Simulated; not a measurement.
**Polarisability and absorbance of two-dimensional PbF4 (model structure)**

Aim: how much light one layer of PbF4 (model structure) absorbs, and at which energies. The cell was made here by substitution or stacking, whether or not such a phase is known.

Main program and level: unnamed code; DFT, PBE, plane-wave PAW, default files, scalar-relativistic, independent-particle optical response without local fields.

## 1. Starting point

The cell holds 5 atoms: 1 Pb and 4 F. Cell: a = 4.120 Å, b = 5.826 Å, c = 31.447 Å, α = 90.0°, β = 90.0°, γ = 45.0°. All Sn replaced by Pb in a single layer of SnF4. Vacuum lies along c. The height across the vacuum is the one that the program set for its solve, not the one typed.

Coordinates:

```cif
data_structure
_symmetry_space_group_name_H-M 'P 1'
_symmetry_Int_Tables_number 1
_cell_length_a 4.1195
_cell_length_b 5.8259
_cell_length_c 31.4467
_cell_angle_alpha 90.000
_cell_angle_beta 90.000
_cell_angle_gamma 45.000
_cell_volume 533.67
loop_
_atom_site_label
_atom_site_type_symbol
_atom_site_fract_x
_atom_site_fract_y
_atom_site_fract_z
_atom_site_occupancy
Pb1 Pb 0.00000 0.00000 0.31416 1
F2 F 0.50000 0.50000 0.31416 1
F3 F 0.50000 0.00000 0.31416 1
F4 F 0.00000 0.00000 0.37495 1
F5 F 0.00000 0.00000 0.25337 1
```

## 2. Relaxation

Spectra hang on bond lengths, so the cell is first brought to its minimum.

This step: DFT, PBE, plane-wave PAW, default files, scalar-relativistic, relaxation.

input.yaml

```yaml
crystal:
  lattice:
    - [4.11952316, 0.0, 0.0]
    - [4.11952316, 4.11952316, 0.0]
    - [0.0, 0.0, 19.75882]
  atoms:
    - { symbol: Pb, position: [0.0, 0.0, 0.5] }
    - { symbol: F, position: [0.5, 0.5, 0.5] }
    - { symbol: F, position: [0.5, 0.0, 0.5] }
    - { symbol: F, position: [0.0, 0.0, 0.59675033] }
    - { symbol: F, position: [0.0, 0.0, 0.40324967] }
  periodic: [true, true, false]
kpoints:
  mp_grid: { grid: [9, 9, 1] }
scf:
  occupations: { method: fermi_dirac, width: 0.05 }
hamiltonian:
  xc: pbe
  pseudopotentials: { kind: paw }
output:
  forces: true
  stress: true
relax:
  f_tol: 0.02
  max_steps: 50
  cell: {}
```

Launch:

```
$ dft run input.yaml --threads 4 --pin off --max-ram 8192MiB --backend cpu --events-out ev --progress --plain --runs-dir out
```

Numbers of over 12 decimals in the logs are rounded to 6 here.

The log of the run:

```text
Warning: crystal.periodic: the lattice vector that does not repeat stood 0.000° off the slab's normal, 19.759 Å along it as the deck builds it. The run solves the slab on a vector along the normal, 31.447 Å long, with every atom where it was (on the deck's vector they left 15.94 Å outside them, and the widest stretch free of ions among them is 1.91 Å). A fractional position that the run reports is one of the run's ce [...]
crystal.periodic: the lattice vector that does not repeat stood 0.000° off the slab's normal, 19.759 Å along it as the deck builds it. The run solves the slab on a vector along the normal, 31.447 Å long, with every atom where it was (on the deck's vector they left 15.94 Å outside them, and the widest stretch free of ions among them is 1.91 Å). A fractional position that the run reports is one of the run's cell, which [...]
Engine: dft, x86_64-unknown-linux-gnu
Pseudopotentials: kind: paw
Pseudopotential: Pb, paw, valence charge 14, recommended cutoff 420 eV (normal), Pb.paw
Pseudopotential: F, paw, valence charge 7, recommended cutoff 420 eV (normal), F.paw
Functional definition: PBE
  parameter kappa = 0.804
  parameter beta = 0.066725
  exchange = pbe_x(kappa = kappa, mu = beta*pi^2/3)
  correlation = pbe_c(beta = beta)
Crystal: 5 atoms, lattice volume = 533.665 Å³
Basis set: ecut = 420 eV, 10385 PW (Γ), exchange–correlation on 60×80×432 points (8 copies of the dense FFT grid, shifted against one another)
Bands: 26, of which v1, the nominal top of the filled ones, is band 21 counted from 1 (20 counted from 0)
Symmetry: 16 space group operations
Space group: P4/mmm (ITA 123), of the structure as read, at distance tolerance 8.1e-5 Å
k-points: 15 of 81
Non-local potential: Pb, projectors of the file, l = 0: 2, l = 1: 2, l = 2: 2, l = 3: 2
Non-local potential: F, projectors of the file, l = 0: 2, l = 1: 2, l = 2: 1
PAW form: soft (Blöchl's): semilocal exchange-correlation on the pseudo side does not see the compensation charge
PAW one-centre angular grid: Pb, 590 points (default); XC on 64 Gauss nodes
PAW one-centre angular grid: F, 110 points (default); XC on 64 Gauss nodes
Initial density: superposition of atomic densities (neutral atoms: chi_scale 0, normalization atom), corrected by the library's trained network
Initial wavefunctions: pseudopotential atomic-orbital guess
Functional: x = pbe(κ = 0.804, μ = 0.219515), c = pbe(β = 0.066725)
SCF iter   1: F=—  HF=-15137.250605 eV  |F-HF|=—  |Δ(HF+E_count)|=         —  Δρ=1.49e-3  dr2=5.26e-3  ethr=1.77e-3  ⟨swp⟩=11.3  Hψ=2786  notcnv=0
preconditioner: auto → Resta (q_TF=auto, 1.786 Å⁻¹)  ε∞=1.3  [insulator: Δε(μ)=3.526 eV  Ē_g=17.794 eV  σ=0.050 eV  W_gap=1.00  n_scr=52 (ndim 8)  ℏωp=10.4 eV  f_vac=0.838  D(μ)=0.00/eV (n_scr^D=0)  ε∞_Penn≈1.3  vacuum switching on, ρ_ref=2.3e-2 e/Å³]
SCF iter   2: F=—  HF=-15137.255312 eV  |F-HF|=—  |Δ(HF+E_count)|=   4.71e-3  Δρ=5.69e-4  dr2=1.37e-3  ethr=1.25e-5  ⟨swp⟩=3.5  Hψ=1169  notcnv=0  defer=9
SCF iter   3: F=—  HF=-15137.256884 eV  |F-HF|=—  |Δ(HF+E_count)|=   1.57e-3  Δρ=6.03e-4  dr2=1.33e-3  ethr=3.26e-6  ⟨swp⟩=3.1  Hψ=790  notcnv=0  defer=12
SCF iter   4: F=—  HF=-15137.256925 eV  |F-HF|=—  |Δ(HF+E_count)|=   4.07e-5  Δρ=8.23e-5  dr2=1.95e-5  ethr=3.16e-6  ⟨swp⟩=3.4  Hψ=738  notcnv=0  defer=13
SCF iter   5: F=—  HF=-15137.256824 eV  |F-HF|=—  |Δ(HF+E_count)|=   1.01e-4  Δρ=2.08e-5  dr2=1.25e-6  ethr=4.64e-8  ⟨swp⟩=3.3  Hψ=903  notcnv=0  defer=15
SCF iter   6: F=—  HF=-15137.256824 eV  |F-HF|=—  |Δ(HF+E_count)|=   5.50e-7  Δρ=9.25e-6  dr2=1.77e-7  ethr=2.99e-9  ⟨swp⟩=3.1  Hψ=818  notcnv=0  defer=15
SCF iter   7: F=-15137.256824 eV  HF=-15137.256824 eV  |F-HF|=4.23e-8  |Δ(HF+E_count)|=   1.72e-7  Δρ=1.88e-6  dr2=6.69e-9  ethr=2.38e-10  ⟨swp⟩=6.7  Hψ=1763  notcnv=0
SCF 1 converged in 7 iterations: F = -15137.256824 eV  dr2 = 6.69e-9
  greatest PAW one-centre occupation: 0.990 electrons in one spin orbital (limit 2), on the Pb atom at site 0 (counted from 0), in its partial waves of l = 2
relax step   1: F+E_penalty+E_count = -15137.25682437 eV  Δ(F+E_penalty+E_count) = +0.000e0 eV  max|allowed force component| = 1.906e0 eV/Å  Δτ_max = 0.0000 Å  P = +7.984 N/m  Ω = 533.665 Å³  fix = [c, alpha, beta]  reactions: c +0.000 N/m  (7 SCF iters, dr2 threshold 1.00e-7 eV, accepted)
Crystal: 5 atoms, lattice volume = 578.536 Å³
Basis set: ecut = 420 eV, 11233 PW (Γ), exchange–correlation on 60×80×432 points (8 copies of the dense FFT grid, shifted against one another)
Initial density: handed on by an earlier stage of this run
Initial wavefunctions: those handed on with the density
iter 1 solved again at ethr=4.34e-4 eV; its pass at ethr=3.10e-3 eV (dr2=1.82e-1 eV) is discarded
SCF iter   1: F=—  HF=-15137.809508 eV  |F-HF|=—  |Δ(HF+E_count)|=         —  Δρ=8.63e-3  dr2=1.84e-1  ethr=4.34e-4  ⟨swp⟩=2.1  Hψ=2973  notcnv=0
preconditioner: auto → Resta (q_TF=auto, 1.762 Å⁻¹)  ε∞=1.3  [insulator: Δε(μ)=2.759 eV  Ē_g=16.957 eV  σ=0.050 eV  W_gap=1.00  n_scr=52 (ndim 8)  ℏωp=10.0 eV  f_vac=0.843  D(μ)=0.00/eV (n_scr^D=0)  ε∞_Penn≈1.3  vacuum switching on, ρ_ref=2.1e-2 e/Å³]
SCF iter   2: F=—  HF=-15137.770328 eV  |F-HF|=—  |Δ(HF+E_count)|=   3.92e-2  Δρ=4.37e-3  dr2=5.38e-2  ethr=4.34e-4  ⟨swp⟩=3.1  Hψ=808  notcnv=0
SCF iter   3: F=—  HF=-15137.763654 eV  |F-HF|=—  |Δ(HF+E_count)|=   6.67e-3  Δρ=2.35e-3  dr2=1.61e-2  ethr=1.28e-4  ⟨swp⟩=2.9  Hψ=879  notcnv=0  defer=9
SCF iter   4: F=—  HF=-15137.761887 eV  |F-HF|=—  |Δ(HF+E_count)|=   1.77e-3  Δρ=1.06e-3  dr2=2.15e-3  ethr=3.82e-5  ⟨swp⟩=2.7  Hψ=596  notcnv=0  defer=9
SCF iter   5: F=—  HF=-15137.761820 eV  |F-HF|=—  |Δ(HF+E_count)|=   6.70e-5  Δρ=3.98e-4  dr2=2.21e-4  ethr=5.13e-6  ⟨swp⟩=3.5  Hψ=805  notcnv=0  defer=9
SCF iter   6: F=—  HF=-15137.761868 eV  |F-HF|=—  |Δ(HF+E_count)|=   4.85e-5  Δρ=8.07e-5  dr2=9.09e-6  ethr=5.25e-7  ⟨swp⟩=2.6  Hψ=644  notcnv=0  defer=12
SCF iter   7: F=-15137.761877 eV  HF=-15137.761877 eV  |F-HF|=1.11e-7  |Δ(HF+E_count)|=   8.40e-6  Δρ=7.53e-6  dr2=1.24e-7  ethr=1.19e-9  ⟨swp⟩=5.6  Hψ=2292  notcnv=0
SCF 2 converged in 7 iterations: F = -15137.761877 eV  dr2 = 1.24e-7
  greatest PAW one-centre occupation: 0.988 electrons in one spin orbital (limit 2), on the Pb atom at site 0 (counted from 0), in its partial waves of l = 2
relax step   2: F+E_penalty+E_count = -15137.76187682 eV  Δ(F+E_penalty+E_count) = -5.051e-1 eV  max|allowed force component| = 1.369e-1 eV/Å  Δτ_max = 0.0644 Å  P = +1.567 N/m  Ω = 578.536 Å³  energy of the carried Pulay correction = -2.469e-2 eV  fix = [c, alpha, beta]  reactions: c +0.000 N/m  (7 SCF iters, dr2 threshold 5.00e-7 eV, accepted)
[...]
SCF iter   2: F=—  HF=-15137.778641 eV  |F-HF|=—  |Δ(HF+E_count)|=   1.17e-3  Δρ=1.01e-3  dr2=3.83e-3  ethr=1.77e-5  ⟨swp⟩=2.0  Hψ=720  notcnv=0
SCF iter   3: F=—  HF=-15137.777971 eV  |F-HF|=—  |Δ(HF+E_count)|=   6.70e-4  Δρ=2.99e-4  dr2=5.08e-4  ethr=9.13e-6  ⟨swp⟩=2.1  Hψ=573  notcnv=0
SCF iter   4: F=—  HF=-15137.777896 eV  |F-HF|=—  |Δ(HF+E_count)|=   7.51e-5  Δρ=1.37e-4  dr2=6.22e-5  ethr=1.21e-6  ⟨swp⟩=2.4  Hψ=650  notcnv=0
SCF iter   5: F=—  HF=-15137.777876 eV  |F-HF|=—  |Δ(HF+E_count)|=   2.04e-5  Δρ=4.49e-5  dr2=4.60e-6  ethr=1.48e-7  ⟨swp⟩=2.5  Hψ=685  notcnv=0
SCF iter   6: F=-15137.777879 eV  HF=-15137.777879 eV  |F-HF|=6.34e-8  |Δ(HF+E_count)|=   3.18e-6  Δρ=6.84e-6  dr2=1.18e-7  ethr=1.19e-9  ⟨swp⟩=4.7  Hψ=2093  notcnv=0
SCF 3 converged in 6 iterations: F = -15137.777879 eV  dr2 = 1.18e-7
  greatest PAW one-centre occupation: 0.987 electrons in one spin orbital (limit 2), on the Pb atom at site 0 (counted from 0), in its partial waves of l = 2
relax step   3: F+E_penalty+E_count = -15137.77787894 eV  Δ(F+E_penalty+E_count) = -1.600e-2 eV  max|allowed force component| = 1.647e-2 eV/Å  Δτ_max = 0.0044 Å  P = +0.266 N/m  Ω = 590.528 Å³  energy of the carried Pulay correction = -3.096e-2 eV  fix = [c, alpha, beta]  reactions: c +0.000 N/m  (6 SCF iters, dr2 threshold 5.00e-7 eV, accepted)
[...]
relax step   4: F+E_penalty+E_count = -15137.77727755 eV  Δ(F+E_penalty+E_count) = +6.014e-4 eV  max|allowed force component| = 7.373e-4 eV/Å  Δτ_max = 0.0006 Å  P = +0.009 N/m  Ω = 593.034 Å³  energy of the carried Pulay correction = -3.225e-2 eV  fix = [c, alpha, beta]  reactions: c +0.000 N/m  (6 SCF iters, dr2 threshold 9.28e-8 eV, accepted)
[...]
relax step   5: F+E_penalty+E_count = -15137.85537314 eV  Δ(F+E_penalty+E_count) = -7.810e-2 eV  max|allowed force component| = 4.438e-3 eV/Å  Δτ_max = 0.0000 Å  P = +0.908 N/m  Ω = 593.034 Å³  fix = [c, alpha, beta]  reactions: c +0.000 N/m  stress off target by 9.08e-1 N/m on what of the cell is left free  SCF on the basis re-selected at this cell (its energy is not comparable with the rows above)  (9 SCF iters)
[...]
relax step   6: F+E_penalty+E_count = -15137.85990627 eV  Δ(F+E_penalty+E_count) = -4.533e-3 eV  max|allowed force component| = 6.183e-3 eV/Å  Δτ_max = 0.0005 Å  P = +0.204 N/m  Ω = 601.984 Å³  energy of the carried Pulay correction = -5.252e-3 eV  fix = [c, alpha, beta]  reactions: c +0.000 N/m  (6 SCF iters, dr2 threshold 5.00e-7 eV, accepted)
[...]
relax step   7: F+E_penalty+E_count = -15137.85840606 eV  Δ(F+E_penalty+E_count) = +1.500e-3 eV  max|allowed force component| = 2.172e-2 eV/Å  Δτ_max = 0.0018 Å  P = -0.026 N/m  Ω = 605.144 Å³  energy of the carried Pulay correction = -7.277e-3 eV  fix = [c, alpha, beta]  reactions: c -0.000 N/m  (6 SCF iters, dr2 threshold 5.44e-8 eV, accepted)
[...]
relax step   8: F+E_penalty+E_count = -15137.85870133 eV  Δ(F+E_penalty+E_count) = -2.953e-4 eV  max|allowed force component| = 6.356e-4 eV/Å  Δτ_max = 0.0011 Å  P = +0.000 N/m  Ω = 604.747 Å³  energy of the carried Pulay correction = -7.017e-3 eV  fix = [c, alpha, beta]  reactions: c +0.000 N/m  (5 SCF iters, dr2 threshold 2.95e-8 eV, accepted)
iter 1 solved again at ethr=1.19e-7 eV; its pass at ethr=3.10e-3 eV (dr2=5.02e-5 eV) is discarded
SCF iter   1: F=—  HF=-15137.864945 eV  |F-HF|=—  |Δ(HF+E_count)|=         —  Δρ=9.78e-5  dr2=7.56e-6  ethr=1.19e-7  ⟨swp⟩=5.4  Hψ=4408  notcnv=0
preconditioner: auto → Resta (q_TF=auto, 1.749 Å⁻¹)  ε∞=1.3  [insulator: Δε(μ)=2.593 eV  Ē_g=16.824 eV  σ=0.050 eV  W_gap=1.00  n_scr=60 (ndim 8)  ℏωp=9.8 eV  f_vac=0.841  D(μ)=0.00/eV (n_scr^D=0)  ε∞_Penn≈1.3  vacuum switching on, ρ_ref=2.1e-2 e/Å³]
SCF iter   2: F=—  HF=-15137.865717 eV  |F-HF|=—  |Δ(HF+E_count)|=   7.72e-4  Δρ=4.28e-5  dr2=2.78e-6  ethr=1.80e-8  ⟨swp⟩=2.5  Hψ=726  notcnv=0
SCF iter   3: F=—  HF=-15137.866009 eV  |F-HF|=—  |Δ(HF+E_count)|=   2.92e-4  Δρ=2.45e-5  dr2=1.03e-6  ethr=6.62e-9  ⟨swp⟩=3.1  Hψ=733  notcnv=0
SCF iter   4: F=—  HF=-15137.866130 eV  |F-HF|=—  |Δ(HF+E_count)|=   1.21e-4  Δρ=9.58e-6  dr2=3.86e-7  ethr=2.44e-9  ⟨swp⟩=2.3  Hψ=628  notcnv=0
SCF iter   5: F=—  HF=-15137.866138 eV  |F-HF|=—  |Δ(HF+E_count)|=   7.92e-6  Δρ=1.40e-6  dr2=3.74e-9  ethr=9.19e-10  ⟨swp⟩=2.1  Hψ=545  notcnv=0
SCF iter   6: F=—  HF=-15137.866140 eV  |F-HF|=—  |Δ(HF+E_count)|=   2.08e-6  Δρ=4.19e-7  dr2=3.35e-10  ethr=8.91e-12  ⟨swp⟩=3.4  Hψ=903  notcnv=0
SCF iter   7: F=—  HF=-15137.866140 eV  |F-HF|=—  |Δ(HF+E_count)|=   2.31e-7  Δρ=8.78e-8  dr2=3.10e-11  ethr=1.00e-12  ⟨swp⟩=2.4  Hψ=745  notcnv=0
SCF iter   8: F=-15137.866140 eV  HF=-15137.866140 eV  |F-HF|=7.37e-10  |Δ(HF+E_count)|=  1.02e-10  Δρ=1.95e-8  dr2=1.06e-12  ethr=1.00e-12  ⟨swp⟩=7.9  Hψ=2232  notcnv=0
SCF 9 converged in 8 iterations: F = -15137.866140 eV  dr2 = 1.06e-12
relax step   9: F+E_penalty+E_count = -15137.86614011 eV  Δ(F+E_penalty+E_count) = -7.439e-3 eV  max|allowed force component| = 1.473e-3 eV/Å  Δτ_max = 0.0000 Å  P = +0.040 N/m  Ω = 604.747 Å³  fix = [c, alpha, beta]  reactions: c +0.000 N/m  stress off target by 4.01e-2 N/m on what of the cell is left free  SCF on the basis re-selected at this cell (its energy is not comparable with the rows above)  (8 SCF iters)
basis re-selected at this cell: Δ(F+E_penalty+E_count) = -7.439e-3 eV, ΔP = +0.040 N/m vs the last step (what re-selecting the basis moved, of the pressure what is left beyond the Pulay correction that the steps carried, after the strain that the cell walked since its last selection, with what the two solves' SCF thresholds leave and, on support functions, any second-order correction that the steps lacked; it is no m [...]
SCF converged after 8 iterations
Free energy (F): -15137.866140 eV
Harris-Foulkes:  -15137.866140 eV  (|F-HF|=7.37e-10)
Internal energy: -15137.866140 eV  (E = F + TS)
E sigma→0 (E₀):  -15137.866140 eV
Fermi energy:    -9.124147 eV
--- Per-component energies (eV) ---
  E_band       = -771.734285
  E_kinetic    = 1110.605411
  E_local      = -58350.816280  (includes V_loc(G=0)·N_el)
  E_nonlocal   = 649.476904
  E_hartree    = 28484.462174
  E_xc         = -531.775505
  E_vxc        = -531.632770  (∫ρ·V_xc dr)
  E_paw        = -11219.910870  (= ΣΔE_a)
  E_vpaw       = -618.300057  (= ΣTr[D̂ρ^β])
  E_aug_tail   = 0.008178  (compensation charges beyond the density's cutoff)
  E_ewald      = 24720.083848
  E_smearing   = -0.000000  (= −TS)
  E_closure    = -0.000000  (closes the sum)
  Σ components = -15137.866140   (vs F -15137.866140, Δ=0.00e0)
--- Forces (eV/Å), atoms counted from 1 ---
  atom   1  Pb     0.00000000    -0.00000000     0.00000000
  atom   2  F      0.00000000     0.00000000     0.00000000
  atom   3  F     -0.00000000     0.00000000     0.00000000
  atom   4  F     -0.00000000     0.00000000     0.00147350
  atom   5  F     -0.00000000     0.00000000    -0.00147350
  max |Σ_I F_I| component: 1.23e-28 eV/Å
--- 2D stress c σ (N/m, compression-positive) ---
        0.040057       0.000000       0.000000
        0.000000       0.040057       0.000000
        0.000000       0.000000       0.000000
  P = ½ c Tr σ = 0.0401 N/m
--- Relaxed structure (7 steps of the walk, 7 accepted, 2 SCFs on fresh bases) ---
  F+E_penalty+E_count = -15137.86614011 eV   max|allowed force component| = 1.473e-3 eV/Å   (the final SCF, on the basis selected at the relaxed cell)
  cell:  # Å, volume = 604.7466 Å³
    - [4.385300, 0, 0.0]
    - [4.385300, 4.385300, 0.0]
    - [0.0, 0.0, 31.446689]
  atoms:
    - { symbol: Pb, position: [0, 0, 0.314164] }
    - { symbol: F, position: [0.500000, 0.500000, 0.314164] }
    - { symbol: F, position: [0.500000, 0, 0.314164] }
    - { symbol: F, position: [0, 0, 0.377122] }
    - { symbol: F, position: [0, 0, 0.251206] }
```

The job ended after 23 s (4 threads of Intel Xeon Platinum 8488C (Sapphire Rapids), shared host; peak memory 1.1 GiB; 87 s of CPU time).

With the open boundary the program solves in a cell lengthened to 31.4 Å along the normal; volumes below are of that cell.

The steps of the relaxation:

```tsv
step	energy less that of the first step (eV)	largest force component (eV/Å)	volume (Å³)
1	0.0000	1.9058	533.67
2	-0.5051	0.1369	578.54
3	-0.5211	0.0165	590.53
4	-0.5205	0.0007	593.03
5*	-0.5985	0.0044	593.03
6	-0.6031	0.0062	601.98
7	-0.6016	0.0217	605.14
8	-0.6019	0.0006	604.75
9*	-0.6093	0.0015	604.75
```

Relaxation steps marked * repeat the geometry before them on a plane-wave basis chosen anew for their cell, so energy and pressure can jump there.

Forces are held to the 16 operations that the run works with; a distortion that breaks them can't arise in this run.

```tsv
cell as run	before	after	change
a (Å)	4.120	4.385	+6.5 %
b (Å)	5.826	6.202	+6.5 %
```

The atoms that moved most (Å, along periodic axes as changes of fractional coordinates times the final cell, across vacuum about the mean position):

```tsv
atom	dx	dy	dz	length
F5	0.000	0.000	-0.068	0.068
F4	0.000	0.000	0.068	0.068
```

The relaxed structure:

```xyz
5
Lattice="4.3853 0.0000 0.0000 4.3853 4.3853 0.0000 0.0000 0.0000 31.4467" Properties=species:S:1:pos:R:3
Pb    0.0000    0.0000    9.8794
F     4.3853    2.1926    9.8794
F     2.1926    0.0000    9.8794
F     0.0000    0.0000   11.8592
F     0.0000    0.0000    7.8996
```

The relaxation ends with a largest force component of 0.0015 eV/Å.

(Part 1 of 2 ends here.)

[Logs are printed without paths, hosts, clocks, repeated set-up lines and the standing remarks that a program may print on its own settings, such as how far it seeks lower states.]

[Hosts, paths, dates, database ids (printed as entryN), source tags and the programs' standing remarks are cut or masked in the printed files.]
